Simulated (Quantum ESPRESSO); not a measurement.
# KCl (Fm-3m): thermal conductivity from displaced supercells, part 3 of 5

Wanted: κ(T) of KCl with its sensitivity to mesh, solver and scattering.

What experiment has found for this phase:
- thermal conductivity 7.1 W/m/K near room temperature (given in “Combining the AFLOW GIBBS and Elastic Libraries to efficiently and robustly screen thermo-mechanical properties of solids”, 2017, arXiv:1611.05714)
- thermal conductivity 7.1 W/m/K near room temperature (given in “Predicting the lattice thermal conductivity of solids by solving the Boltzmann transport equation: AFLOW - AAPL an automated, accurate and efficient framework”, 2017, arXiv:1611.05481)

Quantum ESPRESSO 7.5; DFT PBE, scalar-relativistic, plane waves, GBRV ultrasoft pseudopotentials.

So far. Step 2 (A first coarse run): The start is under 0.11 GPa at this level and looks like an insulator or semiconductor on this mesh. Step 3 (Relaxation): After the last step pw.x solved the final cell once more on a basis chosen for it, which moves the energy without moving the atoms. The relaxed cell has a = 6.303 Å (conventional setting).

## (4) Ground state at this cell

A tight ground state at this cell gives the energy of this member; its pressure is the stress at this cutoff, which can carry an offset from the finite basis.

Contents of scf.in:

```
 &control
    calculation='scf',
    prefix='x',
    outdir='./tmp',
    pseudo_dir='./pseudo',
    tprnfor=.true.,
    tstress=.true.,
 /
 &system
    ibrav=0,
    nat=2,
    ntyp=2,
    ecutwfc=40.0,
    ecutrho=240.0,
    occupations='fixed',
    nbnd=10,
 /
 &electrons
    conv_thr=1.0d-12,
    mixing_beta=0.7,
    electron_maxstep=100,
 /
ATOMIC_SPECIES
 K      39.0983  K.upf
 Cl     35.4500  Cl.upf
CELL_PARAMETERS angstrom
     0.000000000    3.151319724    3.151319724
     3.151319724    0.000000000    3.151319724
     3.151319724    3.151319724    0.000000000
ATOMIC_POSITIONS crystal
 K      0.000000000   0.000000000   0.000000000
 Cl     0.500000000   0.500000000   0.500000000
K_POINTS automatic
 8 8 8 0 0 0
```

The run is started by

```sh
> OMP_NUM_THREADS=1 mpirun -n 8 pw.x -nk 8 -in scf.in > scf.out
```

Output:

```text
[banner, memory and clock lines left out]
Program PWSCF v.7.5

     Message from routine setup:
     using ibrav=0 with symmetry is DISCOURAGED, use correct ibrav instead

     G-vector sticks info

     bravais-lattice index     =            0
     lattice parameter (alat)  =       8.4218  a.u.
     unit-cell volume          =     422.3806 (a.u.)^3
     number of atoms/cell      =            2
     number of atomic types    =            2
     number of electrons       =        16.00
     number of Kohn-Sham states=           10
     kinetic-energy cutoff     =      40.0000  Ry
     charge density cutoff     =     240.0000  Ry
     scf convergence threshold =      1.0E-12
     mixing beta               =       0.7000
     number of iterations used =            8  plain     mixing
     Exchange-correlation=  SLA  PW   PBX  PBC
                           (   1   4   3   4   0   0   0)

     celldm(1)=   8.421827  celldm(2)=   0.000000  celldm(3)=   0.000000
     celldm(4)=   0.000000  celldm(5)=   0.000000  celldm(6)=   0.000000

     crystal axes: (cart. coord. in units of alat)
               a(1) = (   0.000000   0.707107   0.707107 )
               a(2) = (   0.707107   0.000000   0.707107 )
               a(3) = (   0.707107   0.707107   0.000000 )

     reciprocal axes: (cart. coord. in units 2 pi/alat)
               b(1) = ( -0.707107  0.707107  0.707107 )
               b(2) = (  0.707107 -0.707107  0.707107 )
               b(3) = (  0.707107  0.707107 -0.707107 )

     PseudoPot. # 1 for K  read from file:
     ./pseudo/K.upf
     Pseudo is Ultrasoft + core correction, Zval =  9.0
     Using radial grid of  841 points,  6 beta functions with:
                l(1) =   0
                l(2) =   0
                l(3) =   1
                l(4) =   1
                l(5) =   2
                l(6) =   2
     Q(r) pseudized with  6 coefficients,  rinner =    1.500   1.500   1.500
                                                       1.500   1.500

     PseudoPot. # 2 for Cl read from file:
     ./pseudo/Cl.upf
     Pseudo is Ultrasoft + core correction, Zval =  7.0
     Using radial grid of  909 points,  6 beta functions with:
                l(1) =   0
                l(2) =   0
                l(3) =   1
                l(4) =   1
                l(5) =   2
                l(6) =   2
     Q(r) pseudized with  8 coefficients,  rinner =    1.300   1.300   1.300
                                                       1.300   1.300

     atomic species   valence    mass     pseudopotential
     K                 9.00    39.09830     K ( 1.00)
     Cl                7.00    35.45000     Cl( 1.00)

     48 Sym. Ops., with inversion, found

   Cartesian axes

     site n.     atom                  positions (alat units)
         1        K      tau(   1) = (   0.0000000   0.0000000   0.0000000  )
         2        Cl     tau(   2) = (   0.7071068   0.7071068   0.7071068  )

     number of k points=    29
                       cart. coord. in units 2pi/alat
        k(    1) = (   0.0000000   0.0000000   0.0000000), wk =   0.0039062
        k(    2) = (   0.0883883   0.0883883  -0.0883883), wk =   0.0312500
        k(    3) = (   0.1767767   0.1767767  -0.1767767), wk =   0.0312500
        k(    4) = (   0.2651650   0.2651650  -0.2651650), wk =   0.0312500
        k(    5) = (  -0.3535534  -0.3535534   0.3535534), wk =   0.0156250
        k(    6) = (   0.1767767   0.0000000   0.0000000), wk =   0.0234375
        k(    7) = (   0.2651650   0.0883883  -0.0883883), wk =   0.0937500
        k(    8) = (   0.3535534   0.1767767  -0.1767767), wk =   0.0937500
        k(    9) = (  -0.2651650  -0.4419417   0.4419417), wk =   0.0937500
        k(   10) = (  -0.1767767  -0.3535534   0.3535534), wk =   0.0937500
        k(   11) = (  -0.0883883  -0.2651650   0.2651650), wk =   0.0937500
        k(   12) = (   0.0000000  -0.1767767   0.1767767), wk =   0.0468750
        k(   13) = (   0.3535534   0.0000000   0.0000000), wk =   0.0234375
        k(   14) = (   0.4419417   0.0883883  -0.0883883), wk =   0.0937500
        k(   15) = (  -0.1767767  -0.5303301   0.5303301), wk =   0.0937500
        k(   16) = (  -0.0883883  -0.4419417   0.4419417), wk =   0.0937500
[...]
k(   22) = (   0.3535534   0.1767767   0.0000000), wk =   0.0937500
        k(   23) = (  -0.2651650  -0.4419417   0.6187184), wk =   0.1875000
        k(   24) = (  -0.1767767  -0.3535534   0.5303301), wk =   0.0937500
        k(   25) = (  -0.1767767  -0.5303301   0.7071068), wk =   0.0937500
        k(   26) = (  -0.0883883  -0.4419417   0.6187184), wk =   0.1875000
        k(   27) = (   0.0000000  -0.3535534   0.5303301), wk =   0.0937500
        k(   28) = (  -0.7071068   0.1767767  -0.0000000), wk =   0.0468750
        k(   29) = (  -0.7071068   0.3535534   0.0000000), wk =   0.0234375

     Dense  grid:    26469 G-vectors     FFT dimensions: (  45,  45,  45)

     Smooth grid:    14331 G-vectors     FFT dimensions: (  36,  36,  36)

     Initial potential from superposition of free atoms

     starting charge      15.4966, renormalised to      16.0000

     negative rho (up, down):  1.569E-02 0.000E+00
     Starting wfcs are   12 randomized atomic wfcs

     per-process dynamical memory:    31.0 Mb

     Self-consistent Calculation

     iteration #  1     ecut=    40.00 Ry     beta= 0.70
     Davidson diagonalization with overlap
     ethr =  1.00E-02,  avg # of iterations =  5.4

     Threshold (ethr) on eigenvalues was too large:
     Diagonalizing with lowered threshold

     Davidson diagonalization with overlap
     ethr =  6.90E-04,  avg # of iterations =  3.1

     negative rho (up, down):  1.545E-02 0.000E+00

     total energy              =     -90.53126573 Ry
     estimated scf accuracy    <       0.09914553 Ry

     iteration #  2     ecut=    40.00 Ry     beta= 0.70
     Davidson diagonalization with overlap
     ethr =  6.20E-04,  avg # of iterations =  3.4

     negative rho (up, down):  1.484E-02 0.000E+00

     total energy              =     -90.56478415 Ry
     estimated scf accuracy    <       0.01734045 Ry

     iteration #  3     ecut=    40.00 Ry     beta= 0.70
     Davidson diagonalization with overlap
     ethr =  1.08E-04,  avg # of iterations =  6.1

     negative rho (up, down):  1.461E-02 0.000E+00

     total energy              =     -90.56820276 Ry
     estimated scf accuracy    <       0.00061089 Ry

     iteration #  4     ecut=    40.00 Ry     beta= 0.70
     Davidson diagonalization with overlap
     ethr =  3.82E-06,  avg # of iterations =  8.9

     negative rho (up, down):  1.460E-02 0.000E+00

     total energy              =     -90.56881318 Ry
     estimated scf accuracy    <       0.00002210 Ry

     iteration #  5     ecut=    40.00 Ry     beta= 0.70
     Davidson diagonalization with overlap
     ethr =  1.38E-07,  avg # of iterations =  5.3

     negative rho (up, down):  1.458E-02 0.000E+00

     total energy              =     -90.56883389 Ry
     estimated scf accuracy    <       0.00000073 Ry

     iteration #  6     ecut=    40.00 Ry     beta= 0.70
     Davidson diagonalization with overlap
     ethr =  4.57E-09,  avg # of iterations =  8.3

     negative rho (up, down):  1.458E-02 0.000E+00

     total energy              =     -90.56883551 Ry
     estimated scf accuracy    <       0.00000031 Ry

     iteration #  7     ecut=    40.00 Ry     beta= 0.70
     Davidson diagonalization with overlap
     ethr =  1.91E-09,  avg # of iterations =  2.9

     negative rho (up, down):  1.457E-02 0.000E+00

     total energy              =     -90.56883561 Ry
     estimated scf accuracy    <          8.5E-09 Ry

     iteration #  8     ecut=    40.00 Ry     beta= 0.70
     Davidson diagonalization with overlap
     ethr =  5.34E-11,  avg # of iterations =  9.9

     negative rho (up, down):  1.457E-02 0.000E+00

     total energy              =     -90.56883563 Ry
     estimated scf accuracy    <          1.3E-09 Ry

     iteration #  9     ecut=    40.00 Ry     beta= 0.70
     Davidson diagonalization with overlap
     ethr =  8.14E-12,  avg # of iterations =  3.8

     negative rho (up, down):  1.457E-02 0.000E+00

     total energy              =     -90.56883563 Ry
     estimated scf accuracy    <          1.7E-10 Ry

     iteration # 10     ecut=    40.00 Ry     beta= 0.70
     Davidson diagonalization with overlap
     ethr =  1.09E-12,  avg # of iterations =  5.0

     negative rho (up, down):  1.457E-02 0.000E+00

     total energy              =     -90.56883563 Ry
     estimated scf accuracy    <          2.9E-11 Ry

     iteration # 11     ecut=    40.00 Ry     beta= 0.70
     Davidson diagonalization with overlap
     ethr =  1.84E-13,  avg # of iterations =  3.6

     negative rho (up, down):  1.457E-02 0.000E+00

     End of self-consistent calculation

          k = 0.0000 0.0000 0.0000 (  1807 PWs)   bands (ev):

   -26.3464 -11.2444  -9.7992  -9.7992  -9.7992   0.8680   0.8680   0.8680
     6.0404   9.2390

          k = 0.0884 0.0884-0.0884 (  1823 PWs)   bands (ev):

   -26.3449 -11.2748  -9.8010  -9.8010  -9.7613   0.6799   0.8180   0.8180
     6.4128   9.1224

          k = 0.1768 0.1768-0.1768 (  1820 PWs)   bands (ev):

   -26.3412 -11.3425  -9.8043  -9.8043  -9.6743   0.2867   0.7018   0.7018
     7.2926   9.0257

          k = 0.2652 0.2652-0.2652 (  1832 PWs)   bands (ev):

   -26.3376 -11.4041  -9.8078  -9.8078  -9.5937  -0.0491   0.5911   0.5911
     8.1336   9.2282

          k =-0.3536-0.3536 0.3536 (  1802 PWs)   bands (ev):

   -26.3360 -11.4281  -9.8085  -9.8085  -9.5610  -0.1763   0.5468   0.5468
     8.4369   9.4567

          k = 0.1768 0.0000 0.0000 (  1824 PWs)   bands (ev):

   -26.3444 -11.2770  -9.8075  -9.8075  -9.7488   0.6030   0.8262   0.8262
     6.5075   8.8302

          k = 0.2652 0.0884-0.0884 (  1813 PWs)   bands (ev):

   -26.3415 -11.3147  -9.8143  -9.8108  -9.7002   0.3382   0.7265   0.7511
     7.1753   8.6181

          k = 0.3536 0.1768-0.1768 (  1824 PWs)   bands (ev):

   -26.3378 -11.3627  -9.8178  -9.8156  -9.6425   0.0685   0.5878   0.6414
     8.0403   8.7949

          k =-0.2652-0.4419 0.4419 (  1803 PWs)   bands (ev):

   -26.3356 -11.3930  -9.8238  -9.8152  -9.6020  -0.0863   0.5157   0.5612
     8.5022   9.3015

          k =-0.1768-0.3536 0.3536 (  1805 PWs)   bands (ev):

   -26.3361 -11.3909  -9.8299  -9.8090  -9.6018  -0.0612   0.5477   0.5534
     8.4384   9.2566

          k =-0.0884-0.2652 0.2652 (  1816 PWs)   bands (ev):

   -26.3390 -11.3575  -9.8278  -9.8020  -9.6446   0.1410   0.6223   0.6597
     7.7942   8.9106

          k = 0.0000-0.1768 0.1768 (  1807 PWs)   bands (ev):

   -26.3426 -11.3095  -9.8154  -9.7986  -9.7100   0.4428   0.7317   0.7776
     6.9316   8.9163

          k = 0.3536 0.0000 0.0000 (  1812 PWs)   bands (ev):

   -26.3396 -11.2913  -9.8264  -9.8264  -9.7238   0.2436   0.7395   0.7395
     7.4928   8.1169

          k = 0.4419 0.0884-0.0884 (  1801 PWs)   bands (ev):

   -26.3367 -11.2860  -9.8376  -9.8332  -9.7355   0.1520   0.6317   0.6745
     7.9848   8.2330

          k =-0.1768-0.5303 0.5303 (  1804 PWs)   bands (ev):

   -26.3345 -11.3011  -9.8619  -9.8311  -9.7062   0.1155   0.4736   0.5962
[...]
k =-0.0884-0.4419 0.4419 (  1806 PWs)   bands (ev):

   -26.3343 -11.3277  -9.8758  -9.8210  -9.6609   0.0789   0.4379   0.5495
[...]
k = 0.0000-0.3536 0.3536 (  1812 PWs)   bands (ev):

[...]
k = 0.5303-0.0000 0.0000 (  1780 PWs)   bands (ev):

[...]
k =-0.0884-0.6187 0.6187 (  1790 PWs)   bands (ev):

[...]
k = 0.0000-0.5303 0.5303 (  1790 PWs)   bands (ev):

[...]
k =-0.7071 0.0000 0.0000 (  1772 PWs)   bands (ev):

[...]
k = 0.3536 0.1768 0.0000 (  1802 PWs)   bands (ev):

   -26.3386 -11.3265  -9.8361  -9.8119  -9.6793   0.1726   0.6418   0.6763
     7.8399   8.4462

          k =-0.2652-0.4419 0.6187 (  1802 PWs)   bands (ev):

   -26.3357 -11.3373  -9.8506  -9.8223  -9.6589   0.0662   0.5302   0.5771
     8.4805   8.8106

          k =-0.1768-0.3536 0.5303 (  1800 PWs)   bands (ev):

   -26.3345 -11.3415  -9.8524  -9.8312  -9.6503   0.0350   0.4699   0.5400
     8.7033   9.1990

          k =-0.1768-0.5303 0.7071 (  1807 PWs)   bands (ev):

   -26.3346 -11.2575  -9.8601  -9.8574  -9.7499   0.1685   0.5671   0.5942
     7.9870   8.8680

          k =-0.0884-0.4419 0.6187 (  1804 PWs)   bands (ev):

   -26.3334 -11.2599  -9.8924  -9.8614  -9.7176   0.2341   0.4179   0.5340
     8.3810   9.3952

          k = 0.0000-0.3536 0.5303 (  1797 PWs)   bands (ev):

   -26.3338 -11.2940  -9.8854  -9.8447  -9.6837   0.1659   0.4372   0.5195
     8.8567   8.9774

          k =-0.7071 0.1768-0.0000 (  1796 PWs)   bands (ev):

   -26.3330 -11.1959  -9.9254  -9.8658  -9.7807   0.2638   0.5135   0.5651
     7.8190   9.6455

          k =-0.7071 0.3536 0.0000 (  1800 PWs)   bands (ev):

   -26.3329 -11.2411  -9.8957  -9.8957  -9.7114   0.3862   0.3986   0.3986
     8.8956   8.8956

     highest occupied, lowest unoccupied level (ev):     0.8680    6.0404

!    total energy              =     -90.56883563 Ry
     estimated scf accuracy    <          1.9E-13 Ry

     The total energy is the sum of the following terms:
     one-electron contribution =     -30.44148730 Ry
     hartree contribution      =      20.04434961 Ry
     xc contribution           =     -18.59972014 Ry
     ewald contribution        =     -61.57197780 Ry

     convergence has been achieved in  11 iterations

     negative rho (up, down):  1.457E-02 0.000E+00

     Forces acting on atoms (cartesian axes, Ry/au):

     atom    1 type  1   force =     0.00000000    0.00000000   -0.00000000
     atom    2 type  2   force =    -0.00000000   -0.00000000    0.00000000

     Total force =     0.000000     Total SCF correction =     0.000000

     Computing stress (Cartesian axis) and pressure

     negative rho (up, down):  1.457E-02 0.000E+00
          total   stress  (Ry/bohr**3)                   (kbar)     P=        0.17
   0.00000112  -0.00000000  -0.00000000            0.17       -0.00       -0.00
  -0.00000000   0.00000112  -0.00000000           -0.00        0.17       -0.00
  -0.00000000  -0.00000000   0.00000112           -0.00       -0.00        0.17

     XML data file, charge density, pseudopotentials, collected wavefunctions
```

Run time: 4.7 s. Hardware: 8 MPI ranks of Arm Neoverse V1, shared host.

On a basis chosen for the relaxed cell the pressure is 0.017 GPa, small enough for phonons.

[end of part 3 of 5]

[Logs are printed without paths, hosts, clocks, repeated set-up lines and the standing remarks that a program may print on its own settings, such as how far it seeks lower states.]

[Hosts, paths, dates, database ids (printed as entryN), source tags and the programs' standing remarks are cut or masked in the printed files.]

[A step with changed settings may run another functional than the one named; its input shows which.]

[Of the runs on displaced cells, only some may be shown.]
